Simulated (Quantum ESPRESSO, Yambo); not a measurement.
MgF2 (Sellaite), treated twice.

```xyz
6
Lattice="4.6250 0.0000 0.0000 0.0000 4.6250 0.0000 0.0000 0.0000 3.0520" Properties=species:S:1:pos:R:3 pbc="T T T"
Mg    0.0000    0.0000    0.0000
Mg    2.3125    2.3125    1.5260
F     1.4014    1.4014    0.0000
F     0.9111    3.7139    1.5260
F     3.2236    3.2236    0.0000
F     3.7139    0.9111    1.5260
```

The cell and positions come from the Crystallography Open Database and are kept as given unless a step says otherwise.

The first (Yambo, G0W0 on PBE, norm-conserving files, 4×4×4 mesh, 135 bands, screening to 136.1 eV, Godby-Needs plasmon pole) moved the gap on the mesh from 7.15 eV to 11.12 eV.

What gap does the second give (Yambo, G0W0 on PBE, norm-conserving files, 4×4×4 mesh, 296 bands, screening to 204.1 eV, Godby-Needs plasmon pole)?

11.21 eV, that is +0.09 eV from the first. More bands and a higher cutoff deepen the correlation part, unequally for the two edges.

In the G0W0 run levels were corrected at 1 k point alone, so a gap called «on the mesh» is the least over those, and an edge elsewhere would be missed.

The 4×4×4 mesh is coarse for this cell, which bears on the long-range parts of exchange and screening.

Wall times in the study that this comes from, which may hold more runs than are used here (PBE, MgF2, 6 atoms, cutoff 76 Ry), all on 4 MPI ranks of Arm Neoverse V1, shared host:

| program | run | k-mesh | bands | wall time |
| --- | --- | --- | --- | --- |
| Quantum ESPRESSO's pw.x | SCF | 4×4×6 | – | 18 s |
| Quantum ESPRESSO's pw.x | states at fixed density | 4×4×4 | 296 | 1.7 min |

Each time is that of one step. Some steps read the files of earlier runs, which need not all be listed here.

[Paths, hosts, dates, memory and timing lines, banners, echoed tables and standing remarks are left out of the program output.]

[Logs are printed without paths, hosts, clocks, repeated set-up lines and the standing remarks that a program may print on its own settings, such as how far it seeks lower states.]

[Runs of the session that timed out or met a known fault of the program may be left out.]

[Hosts, paths, dates, database ids (printed as entryN), source tags and the programs' standing remarks are cut or masked in the printed files.]

[This study's Quantum ESPRESSO runs used version 7.5.]
